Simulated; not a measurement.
```
Quasiparticle gap of MgSiP2 (I-42d)
1.0
    -2.86050    2.86050    5.04750
     2.86050   -2.86050    5.04750
     2.86050    2.86050   -5.04750
Mg Si P
2 2 4
Direct
  0.50000 0.50000 0.00000
  0.25000 0.75000 0.50000
  0.00000 0.00000 0.00000
  0.75000 0.25000 0.50000
  0.37500 0.33288 0.45788
  0.66712 0.12500 0.04212
  0.87500 0.91712 0.54212
  0.08288 0.62500 0.95788
# method: DFT, LDA, plane waves, PAW; PAW set soft_1 (and 1 further level or step)
# program: unnamed code
# settings of one run: cutoff 420 eV, 6×6×6 k-mesh, smearing width 0.02 eV, PAW set soft 1
# cost: 2 runs, 29 s in all on 1 × NVIDIA GB200 with 24 threads of Arm Neoverse V2, shared host (the runs of this entry)
# notes: Geometry: measured cell, ions relaxed with LDA. From 185 bands and 57 eV to 1006 bands and 190 eV the gap moves by 1.930 − 1.640 = +0.290 eV (rung by rung 1.640, 1.841, 1.930 eV); bands and screening cutoff rise together, so their parts are not told apart. A line in one over the bands through the two highest rungs gives 1.930 + (1.930 − 1.841) × 480 / (1006 − 480) = 2.011 eV, and through the pair below 1.841 + (1.841 − 1.640) × 185 / (480 − 185) = 1.967 eV. The two differ by 0.044 eV, not under the 0.030 eV asked, so the law does not hold well over these rungs and the limit is not known. [rest of the remark cut]
# LDA gap over mesh and path: 1.153 eV, direct, at k = Γ
# G0W0@LDA gap over 9 of 13 irreducible mesh points: 1.930 eV, direct, at k = Γ
# GW settings: 4×4×4 mesh, 982 empty bands, screening to 190 eV, PAW set soft_1 files
# known limits: finite bands, screening cutoff and k mesh; no spin-orbit coupling in G0W0
```

```
From HSE06 to G0W0: MgSiP2 (I-42d)
1.0
    -2.86050    2.86050    5.04750
     2.86050   -2.86050    5.04750
     2.86050    2.86050   -5.04750
Mg Si P
2 2 4
Direct
  0.50000 0.50000 0.00000
  0.25000 0.75000 0.50000
  0.00000 0.00000 0.00000
  0.75000 0.25000 0.50000
  0.37500 0.33288 0.45788
  0.66712 0.12500 0.04212
  0.87500 0.91712 0.54212
  0.08288 0.62500 0.95788
# method: G0W0 on HSE06, plane waves, PAW; PAW set soft_1 (and 1 further level or step)
# program: unnamed code
# settings of one run: cutoff 420 eV, 4×4×4 k-mesh, PAW set soft 1, empty bands 456, screening cutoff 114 eV, screening contour deformation, QP bands (v2, c2)
# cost: 2 runs, 31 s in all on 1 × NVIDIA GB200 with 24 threads of Arm Neoverse V2, shared host (the runs of this entry)
# notes: In doubt: masses and optical values from hybrid runs of this build are listed as unsure (in some of the runs), which bears on the screening that GW takes from such a start. Geometry: measured cell, ions relaxed with LDA. The differences hold parts that these runs do not separate: finite bands, cutoffs and mesh, points of the zone that were not corrected, the start of G0W0, spin-orbit coupling missing from it, static nuclei, no electron-hole attraction, and what each experiment reads as the gap. How much each gives is not known from the steps shown.
# HSE06 gap over mesh and listed points: 1.933 eV, direct, at k = Γ
# G0W0@HSE06 gap over 9 of 13 irreducible mesh points: 2.220 eV, direct, at k = Γ
# GW settings: 4×4×4 mesh, 456 empty bands, screening to 114 eV, PAW set soft_1 files
# known limits: finite bands, screening cutoff and k mesh; no spin-orbit coupling in G0W0
```

[Paths, hosts, dates, memory and timing lines, banners, echoed tables and standing remarks are left out of the program output.]

[Logs are printed without paths, hosts, clocks, repeated set-up lines and the standing remarks that a program may print on its own settings, such as how far it seeks lower states.]

[Runs of the session that timed out or met a known fault of the program may be left out.]

[Cells called generated may have been cut or substituted from an entry of the Crystallography Open Database or the Materials Project.]

[Hosts, paths, dates, database ids (printed as entryN), source tags and the programs' standing remarks are cut or masked in the printed files.]
